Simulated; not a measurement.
# Bands by layer and vacuum level of bilayer GaS, part 4 of 4

Aim: the bands that angle-resolved photoemission would see on bilayer GaS, and the vacuum level.

DFT, PBE, plane-wave PAW, default files, scalar-relativistic.

So far, gap on the k-mesh (eV): step 2 (the crystal that the slab is cut from) 1.58.

## 5. Density and potential on the grid

The density, the localisation function and the potential are written on the grid, to look at the bonding.

File input.yaml:

```yaml
crystal:
  lattice:
    - [3.5911839776, 0.0, 0.0]
    - [-1.7955919888, 3.1100565543, 0.0]
    - [0.0, 0.0, 27.4]
  atoms:
    - { symbol: S, position: [0.3333333333, 0.6666666667, 0.7251300574] }
    - { symbol: Ga, position: [0.6666666667, 0.3333333333, 0.6852340725] }
    - { symbol: Ga, position: [0.6666666667, 0.3333333333, 0.595892485] }
    - { symbol: S, position: [0.3333333333, 0.6666666667, 0.5561323158] }
    - { symbol: S, position: [0.6666666667, 0.3333333333, 0.4438676842] }
    - { symbol: Ga, position: [0.3333333333, 0.6666666667, 0.404107515] }
    - { symbol: Ga, position: [0.3333333333, 0.6666666667, 0.3147659275] }
    - { symbol: S, position: [0.6666666667, 0.3333333333, 0.2748699426] }
kpoints:
  mp_grid: { grid: [12, 12, 1] }
scf:
  occupations: { method: fermi_dirac, width: 0.02 }
  n_extra_bands: 8
hamiltonian:
  xc: pbe
  pseudopotentials: { kind: paw }
output:
  forces: true
  write_density: true
  write_potential: true
  elf: true
  volumetric_format: npy
```

On the command line:

```bash
$ dft run input.yaml --threads 4 --pin off --max-ram 8192MiB --backend cpu --events-out ev --progress --plain --runs-dir out
```

Numbers of over 12 decimals in the logs are rounded to 6 here.

The program printed:

```text
[...]
Crystal: 8 atoms, lattice volume = 306.025 Å³
Basis set: ecut = 420 eV, 5863 PW (Γ), exchange–correlation on 50×50×384 points (8 copies of the dense FFT grid, shifted against one another)
Bands: 46, of which v1, the nominal top of the filled ones, is band 38 counted from 1 (37 counted from 0)
Symmetry: 12 space group operations
[...]
k-points: 19 of 144
[...]
SCF iter   1: F=—  HF=-18745.526841 eV  |F-HF|=—  |Δ(HF+E_count)|=         —  Δρ=1.43e-3  dr2=3.70e-2  ethr=1.77e-3  ⟨swp⟩=7.9  Hψ=3653  notcnv=0
[...]
SCF iter   8: F=-18745.519854 eV  HF=-18745.519854 eV  |F-HF|=3.27e-9  |Δ(HF+E_count)|=   2.67e-7  Δρ=1.88e-6  dr2=1.04e-8  ethr=1.32e-10  ⟨swp⟩=16.6  Hψ=7297  notcnv=0
SCF 1 converged in 8 iterations: F = -18745.519854 eV  dr2 = 1.04e-8
[...]
SCF converged after 8 iterations
Free energy (F): -18745.519854 eV
[...]
Internal energy: -18745.519854 eV  (E = F + TS)
E sigma→0 (E₀):  -18745.519854 eV
Fermi energy:    1.803457 eV
[...]
--- Forces (eV/Å), atoms counted from 1 ---
  atom   1  S      0.00000000    -0.00000000     0.07558536
  atom   2  Ga    -0.00000000     0.00000000     0.07970521
  atom   3  Ga    -0.00000000     0.00000000    -0.01693340
  atom   4  S     -0.00000000     0.00000000     0.03283277
  atom   5  S      0.00000000     0.00000000    -0.03283277
  atom   6  Ga     0.00000000     0.00000000     0.01693340
  atom   7  Ga     0.00000000    -0.00000000    -0.07970521
  atom   8  S      0.00000000     0.00000000    -0.07558536
  max |Σ_I F_I| component: 1.39e-17 eV/Å
--- Band table (eV; the first three rows and the last of 19) ---
  k-point 0: bands = [... 34 lower, -0.2720, -0.2720, 0.0129, 0.7325, 2.9297, 3.3088, 4.0364, 4.1527, ... 4 higher]
  k-point 1: bands = [... 34 lower, -0.4107, -0.3682, 0.1616, 0.7609, 3.3492, 3.6478, 4.4167, 4.5296, ... 4 higher]
  k-point 2: bands = [... 34 lower, -0.6682, -0.6135, 0.2580, 0.7027, 3.9374, 4.0595, 4.2787, 4.4317, ... 4 higher]
  k-point 18: bands = [... 34 lower, -1.2243, -1.2243, -0.8288, -0.8288, 3.0195, 3.2928, 4.3171, 4.3171, ... 4 higher]
```

Wall time 3.4 s (4 threads of INTEL XEON PLATINUM 8581C at 2.10GHz (Emerald Rapids), shared host); peak memory 0.9 GiB.

Electrostatic potential energy in the ca plane at fractional y = 0.333, with atoms of Ga and S within 0.2 Å of it. With pseudopotentials it is smooth inside the atoms' cores, unlike the true potential.

Ten even steps from '0' (-35 eV) to '9' (7 eV), each cell a mean:
```
99999999999999999997667889999888756899999987
99999999999999999973003799999986100489999874
99999999999999999960110689999984020179999863
99999999999999999961001689999985000279999863
99999999999999999985225889999987423699999985
99999999999999999998888888999888888999999888
99999999999999999999988778898877889999999888
99999999999999999999988778898777889999998878
99999999999999999999888888998888889999999888
```
Columns run along c (16.0 Å, from fractional 0.00 to 0.59 of the cell; values clipped at the 3rd and 97th percentile), rows up along a (3.6 Å). Atoms in or near the plane, at fractional coordinates: S at (0.44, 0.67), S at (0.27, 0.67).

Valence density in the ca plane at fractional y = 0.333, with atoms of Ga and S within 0.2 Å of it. It is the smooth field of the valence electrons, not physical close to the nuclei.

Values in units of 1e-1 e/Å³, 5 rows by 16 columns, each cell a mean:
```
0.0 0.0 0.0 0.0 0.0 0.1 2.0 8.0 4.6 0.8 0.9 5.4 7.6 1.5 0.6 3.3
0.0 0.0 0.0 0.0 0.0 0.1 4.1 7.4 6.7 0.6 0.8 7.4 7.7 3.1 0.4 8.0
0.0 0.0 0.0 0.0 0.0 0.1 2.1 8.4 4.8 0.8 0.9 5.6 8.0 1.6 0.6 3.4
0.0 0.0 0.0 0.0 0.0 0.0 0.4 1.8 2.3 1.3 1.4 2.4 1.7 0.4 1.3 3.4
0.0 0.0 0.0 0.0 0.0 0.0 0.3 1.6 2.3 1.3 1.4 2.3 1.5 0.4 1.3 3.4
```
Columns run along c (16.0 Å, from fractional 0.00 to 0.59 of the cell), rows up along a (3.6 Å). Atoms in or near the plane, at fractional coordinates: S at (0.44, 0.67), S at (0.27, 0.67).

ELF in the ca plane at fractional y = 0.333, with atoms of Ga and S within 0.2 Å of it. It is the smooth field of the valence electrons, not physical close to the nuclei.

Values, 5 rows by 16 columns, each cell a mean:
```
0.00 0.00 0.00 0.00 0.01 0.24 0.75 0.79 0.65 0.16 0.18 0.69 0.79 0.47 0.13 0.32
0.00 0.00 0.00 0.00 0.03 0.40 0.89 0.37 0.66 0.12 0.17 0.63 0.43 0.70 0.04 0.17
0.00 0.00 0.00 0.00 0.01 0.25 0.77 0.78 0.66 0.15 0.18 0.70 0.78 0.49 0.12 0.31
0.00 0.00 0.00 0.00 0.00 0.03 0.19 0.38 0.30 0.35 0.33 0.32 0.36 0.09 0.48 0.67
0.00 0.00 0.00 0.00 0.00 0.02 0.15 0.34 0.28 0.36 0.34 0.30 0.32 0.08 0.49 0.68
```
Columns run along c (16.0 Å, from fractional 0.00 to 0.59 of the cell), rows up along a (3.6 Å). Atoms in or near the plane, at fractional coordinates: S at (0.44, 0.67), S at (0.27, 0.67).

## 6. Other settings

This step: DFT, PBE, plane-wave PAW, default files, scalar-relativistic; changed: scf.occupations.method = "methfessel_paxton", scf.occupations.width = 0.1, magnetization = {"spin_polarized": true}.

Some settings are changed to see whether the read-outs move.

File input.yaml:

```yaml
crystal:
  lattice:
    - [3.5911839776, 0.0, 0.0]
    - [-1.7955919888, 3.1100565543, 0.0]
    - [0.0, 0.0, 27.4]
  atoms:
    - { symbol: S, position: [0.3333333333, 0.6666666667, 0.7251300574], spin: 0.2 }
    - { symbol: Ga, position: [0.6666666667, 0.3333333333, 0.6852340725], spin: 0.2 }
    - { symbol: Ga, position: [0.6666666667, 0.3333333333, 0.595892485], spin: 0.2 }
    - { symbol: S, position: [0.3333333333, 0.6666666667, 0.5561323158], spin: 0.2 }
    - { symbol: S, position: [0.6666666667, 0.3333333333, 0.4438676842], spin: 0.2 }
    - { symbol: Ga, position: [0.3333333333, 0.6666666667, 0.404107515], spin: 0.2 }
    - { symbol: Ga, position: [0.3333333333, 0.6666666667, 0.3147659275], spin: 0.2 }
    - { symbol: S, position: [0.6666666667, 0.3333333333, 0.2748699426], spin: 0.2 }
kpoints:
  mp_grid: { grid: [12, 12, 1] }
scf:
  occupations: { method: methfessel_paxton, width: 0.1 }
  n_extra_bands: 11
hamiltonian:
  xc: pbe
  pseudopotentials: { kind: paw }
output:
  forces: true
  write_potential: true
  volumetric_format: []
  dos:
    projected: true
    de: 0.05
    e_range: [-30, 12]
    method: { smearing: { sigma: 0.12, scheme: gaussian } }
magnetization:
  spin_polarized: true
```

The program printed:

```text
[...]
Crystal: 8 atoms, lattice volume = 306.025 Å³
Basis set: ecut = 420 eV, 5863 PW (Γ), exchange–correlation on 50×50×384 points (8 copies of the dense FFT grid, shifted against one another)
Bands: 49, of which v1, the nominal top of the filled ones, is band 38 counted from 1 (37 counted from 0)
Symmetry: 12 space group operations
[...]
k-points: 19 of 144
[...]
Starting moments: Σ|m| = 1.6 μB on 8 of 8 sites
[...]
SCF iter   1: F=—  HF=-18746.416392 eV  |F-HF|=—  |Δ(HF+E_count)|=         —  Δρ=2.11e-2 (↑1.74e-2 ↓2.11e-2)  dr2=3.75e0  dr2_m=3.54e-1  M=0.000 μB ∫|m|=0.108 μB  β_m=0.30  ethr=3.10e-3  ⟨swp⟩=8.0  Hψ=7931  notcnv=0
[...]
spin=Collinear: Resta preconditioning applied to the charge; magnetization (m = ρ↑ − ρ↓) channel mixes plain (no charge-response kernel on spin).
SCF iter   2: F=—  HF=-18745.727916 eV  |F-HF|=—  |Δ(HF+E_count)|=   6.88e-1  S|Δr|=    0.00e0  Δρ=1.49e-2 (↑1.12e-2 ↓1.49e-2)  dr2=1.23e0  dr2_m=1.76e-1  M=0.000 μB ∫|m|=0.083 μB  β_m=0.30  ethr=3.10e-3  ⟨swp⟩=2.8  Hψ=2903  notcnv=0  defer=242
[...]
SCF iter   7: F=—  HF=-18745.518645 eV  |F-HF|=—  |Δ(HF+E_count)|=   1.23e-3  S|Δr|=    0.00e0  Δρ=1.42e-3 (↑1.42e-3 ↓1.37e-3)  dr2=7.41e-5  dr2_m=5.46e-3  M=0.000 μB ∫|m|=0.024 μB  β_m=0.30  ethr=5.98e-7  ⟨swp⟩=2.4  Hψ=3040  notcnv=0  defer=250
[...]
spin-set hold released at iteration 7 (site moments contracting): the magnetisation degrees of freedom join the quasi-Newton model from the next iteration; the mixer history was flushed
SCF iter   8: F=—  HF=-18745.519268 eV  |F-HF|=—  |Δ(HF+E_count)|=   6.23e-4  S|Δr|=    0.00e0  Δρ=1.00e-3 (↑1.00e-3 ↓9.77e-4)  dr2=3.79e-5  dr2_m=2.74e-3  M=0.000 μB ∫|m|=0.019 μB  β_m=0.65  ethr=9.75e-8  ⟨swp⟩=2.1  Hψ=2662  notcnv=0  defer=250
[...]
SCF iter  15: F=-18745.519854 eV  HF=-18745.519854 eV  |F-HF|=1.46e-11  |Δ(HF+E_count)|=   1.22e-9  S|Δr|=    0.00e0  Δρ=5.26e-8 (↑4.36e-8 ↓5.26e-8)  dr2=3.15e-11  dr2_m=2.48e-12  M=0.000 μB ∫|m|=0.000 μB  ethr=1.08e-12  ⟨swp⟩=7.2  Hψ=9512  notcnv=0
SCF 1 converged in 15 iterations: F = -18745.519854 eV  dr2 = 3.15e-11
[...]
WARN: the starting moments were not kept: the SCF closed with an absolute magnetisation of 2.2e-6 μB, where they sum to 1.6 μB in size (8 sites). That is at most 0.1 of that sum. Measured as dr2_m measures the in/out step, that magnetisation stands 2.2e-13 eV from none, at or under the dr2_threshold of 1.0e-7 eV: it is no larger than a step whose dr2_m would equal this threshold. The system may hold no moment; this S [...]
[...]
this state was not tested for a lower state beside it, because cold or Methfessel-Paxton smearing, or corrected tetrahedra, fill the levels in a way that the test cannot read (fill_not_monotonic; see scf.lower_state_search)
SCF converged after 15 iterations
Magnetization: 0.0000 μB (38.0000 up, 38.0000 down)
Absolute magnetization: 0.0000 μB (∫|ρ↑−ρ↓|, with the PAW one-centre terms)
[...]
Per-site moments (μB) at R_I (Å): [(-1.2791858125790587e-7, 0.966857), (-1.521762459015908e-8, 0.966857), (-1.9471268940670625e-8, 0.966142), (-1.2535888555006276e-7, 0.966142), (-1.253588856200811e-7, 0.966142), (-1.9471269125934876e-8, 0.966142), (-1.521762458255663e-8, 0.966857), (-1.2791858116130965e-7, 0.966857)]
Free energy (F): -18745.519854 eV
[...]
Internal energy: -18745.519854 eV  (E = F + TS)
E sigma→0 (E₀):  -18745.519854 eV
Fermi energy:    1.797738 eV
Step filling:    the computed levels leave a gap of 2.0704 eV = 20.7 smearing widths at the electron count; against every level under it full and every level over it empty, smearing changes F+E_penalty+E_count by +4.77e-47 meV and its σ→0 estimate by -2.52e-45 meV
[...]
--- Forces (eV/Å), atoms counted from 1 ---
  atom   1  S      0.00000000     0.00000000     0.07557934
  atom   2  Ga     0.00000000     0.00000000     0.07970292
  atom   3  Ga     0.00000000     0.00000000    -0.01693356
  atom   4  S      0.00000000    -0.00000000     0.03284844
  atom   5  S     -0.00000000     0.00000000    -0.03284844
  atom   6  Ga     0.00000000     0.00000000     0.01693356
  atom   7  Ga    -0.00000000     0.00000000    -0.07970292
  atom   8  S      0.00000000     0.00000000    -0.07557934
  max |Σ_I F_I| component: 2.78e-17 eV/Å
--- Band table (eV; the first three rows and the last of 38) ---
  k-point 0 ↑: bands = [... 34 lower, -0.2720, -0.2720, 0.0129, 0.7325, 2.9297, 3.3088, 4.0364, 4.1526, ... 7 higher]
  k-point 1 ↑: bands = [... 34 lower, -0.4107, -0.3682, 0.1616, 0.7609, 3.3492, 3.6478, 4.4167, 4.5296, ... 7 higher]
  k-point 2 ↑: bands = [... 34 lower, -0.6682, -0.6135, 0.2580, 0.7027, 3.9374, 4.0595, 4.2786, 4.4316, ... 7 higher]
  k-point 18 ↓: bands = [... 34 lower, -1.2243, -1.2243, -0.8289, -0.8289, 3.0195, 3.2928, 4.3171, 4.3171, ... 7 higher]
```

The job ended after 9.7 s (4 threads; peak memory 1.1 GiB).

This step gave:

```
Fermi energy : 1.798 eV
```

The DOS has structure finer than the step of the table below, so its rows give means over 1 eV, whole bins alone (the curve runs from -16.6 to 5.61 eV). Peaks (eV: height): total -14.4: 84.2; S 3p -6.1: 2.66, -3.8: 4.35, -2.0: 7.73, -0.5: 2.55; Ga 4p -3.8: 1.98, 2.7: 2.45, 4.7: 4.13, 5.4: 6.09; S 3s -14.7: 2.61, -11.9: 5.40, -6.2: 0.803; Ga 4s -6.9: 2.52, -6.2: 2.80, -4.1: 0.449, 3.4: 2.91.

Table of DOS by E, zero at the valence-band maximum; means over each step; values in states/eV/cell:

| E (eV) | total | S 3p | Ga 4p | S 3s | Ga 4s | Ga 3d |
| --- | --- | --- | --- | --- | --- | --- |
| -16 | 0 | 0 | 0 | 0 | 0 | 0 |
| -15 | 11.0 | 0.0519 | 0.138 | 0.658 | 0.0420 | 10.1 |
| -14 | 29.2 | 0.0957 | 0.0758 | 0.255 | 0.0980 | 28.7 |
| -13 | 2.70 | 0.0520 | 0.471 | 1.45 | 0.367 | 0.351 |
| -12 | 5.05 | 0.0502 | 0.879 | 3.25 | 0.222 | 0.644 |
| -11 | 0.0249 | 6.8e-5 | 0.00382 | 0.0175 | 1.5e-4 | 0.00333 |
| -10 | 0 | 0 | 0 | 0 | 0 | 0 |
| -9 | 0 | 0 | 0 | 0 | 0 | 0 |
| -8 | 0 | 0 | 0 | 0 | 0 | 0 |
| -7 | 2.11 | 0.759 | 0.118 | 0.0892 | 1.11 | 0.0101 |
| -6 | 3.90 | 1.49 | 0.656 | 0.325 | 1.39 | 0.0170 |
| -5 | 1.01 | 0.529 | 0.0978 | 0.0952 | 0.271 | 0.00685 |
| -4 | 3.80 | 2.30 | 0.974 | 0.163 | 0.319 | 0.0192 |
| -3 | 5.55 | 3.90 | 1.28 | 0.119 | 0.171 | 0.0338 |
| -2 | 7.22 | 5.67 | 1.19 | 0.110 | 0.150 | 0.0479 |
| -1 | 3.49 | 2.23 | 0.899 | 0.0350 | 0.256 | 0.0186 |
| 0 | 0.923 | 0.648 | 0.174 | 0.00676 | 0.0677 | 0.00426 |
| 1 | 0 | 0 | 0 | 0 | 0 | 0 |
| 2 | 1.03 | 0.283 | 0.448 | 0.0864 | 0.129 | 0.00423 |
| 3 | 5.47 | 1.71 | 1.51 | 0.292 | 1.54 | 0.0132 |
| 4 | 2.31 | 0.526 | 0.809 | 0.127 | 0.588 | 0.00297 |
| 5 | 7.53 | 1.18 | 4.07 | 0.351 | 0.341 | 0.00982 |

Maxima picked by a test of local sharpness, so broad peaks and shoulders can be missing; peaks within 0.45 eV of a curve's cut are left out. Valence peaks, by row:

| photon energy (eV) | binding energy (eV) | height (% of the maximum within 13 eV) | main shell | its share (%) |
| --- | --- | --- | --- | --- |
| 21.2 | 6.113 | 26.29 | S 3p | 87.26 |
| 21.2 | 2.163 | 100 | S 3p | 93.76 |
| 60 | 14.36 | 539.5 | Ga 3d | 97.47 |
| 60 | 6.163 | 34.6 | S 3p | 50.98 |
| 60 | 2.213 | 79.29 | S 3p | 92.45 |
| 400 | 14.36 | 669.9 | Ga 3d | 99.29 |
| 400 | 6.163 | 15.12 | S 3p | 36.35 |
| 400 | 2.213 | 27.88 | S 3p | 81.13 |
| 1487 | 14.36 | 503.8 | Ga 3d | 97.01 |
| 1487 | 6.213 | 34.95 | Ga 4s | 50.55 |
| 1487 | 3.613 | 26.26 | S 3p | 44.74 |
| 1487 | 2.213 | 34.33 | S 3p | 66.42 |
| 9252 | 14.41 | 75.13 | Ga 3d | 62.76 |
| 9252 | 12.11 | 100 | S 3s | 85.36 |
| 9252 | 6.213 | 78.13 | Ga 4s | 79.65 |
| 9252 | 3.763 | 28.03 | Ga 4s | 53.8 |
| 9252 | 2.313 | 20.86 | Ga 4s | 34.59 |
| 9252 | 1.463 | 20.05 | Ga 4s | 55.27 |

Spectra as before, but with a recipe of its own (widths, and in some runs the light), which changes peak heights and what is resolved: Gaussian 0.35 eV, Lorentzian 0.2 eV plus 0.05 times the binding energy, linear light, analyser at 0°, emission 0° from the normal, Fermi edge at 300 K; some photon energies differ too.

The two runs compared:

| quantity | this run | base run | difference |
| --- | --- | --- | --- |
| ionisation potential, upper face (eV) | 5.9448 | 5.9447 | 1.0e-4 |
| upper vacuum level less the lowest empty level (Kohn–Sham affinity) (eV) | 3.8744 | 3.8743 | 1.0e-4 |
| gap on the k-mesh (eV) | 2.0704 | 2.0704 | -8.3e-6 |

The ionisation potential, upper vacuum level less the lowest empty level (Kohn–Sham affinity) and gap on the k-mesh move by 0.00 eV at most against the base run, and the converged energy is the same to the last digits.

## 7. Results

```json
{
 "ionisation potential": "5.94 eV",
 "electron affinity (Kohn–Sham)": "3.87 eV"
}
```

What this shows: The valence top of bilayer GaS lies 5.94 eV below the vacuum and the lowest empty level 3.87 eV. The gap on the path is indirect, from a point between K and Γ to M. The scalar-relativistic gap is 0.49 eV wider than in the crystal as given, the usual direction, since the bands that disperse along the stacking narrow in few sheets; relaxation of the sheet may add to it. At 21.2 eV the valence spectrum has its highest listed peaks within 10.5 eV at 0.6 eV (S 3p), 2.2 eV (S 3p), 3.6 eV (S 3p) and 6.1 eV (S 3p). At 1486.7 eV the valence spectrum has its highest listed peaks within 13 eV at 2.2 eV (S 3p), 3.7 eV (mixed, S 3p leading), 6.2 eV (mixed, Ga 4s leading) and 12.2 eV (mixed, S 3s leading), and the deeper Ga 3d line at 14.4 eV is higher still (without the spin–orbit splitting that a measurement shows). The shell named is the one with most of the intensity, cross sections included, not always the one with most states there. In the main run, from 1486.7 eV towards hard X-rays the S 3s share grows by 26 points, as its cross section falls more slowly with photon energy than those of the shells it gains on. Semilocal functionals put filled localised shells such as Ga 3d too near the top of the filled states. The affinity uses the Kohn–Sham gap, which is too small, so the true affinity is lower and the true ionisation potential usually higher.

[Logs are printed without paths, hosts, clocks, repeated set-up lines and the standing remarks that a program may print on its own settings, such as how far it seeks lower states.]

[Hosts, paths, dates, database ids (printed as entryN), source tags and the programs' standing remarks are cut or masked in the printed files.]

[Maps of the electrostatic potential energy from the program leave out the sawtooth potential of an applied field or a dipole correction, so their vacuum need not be flat; work functions include it.]
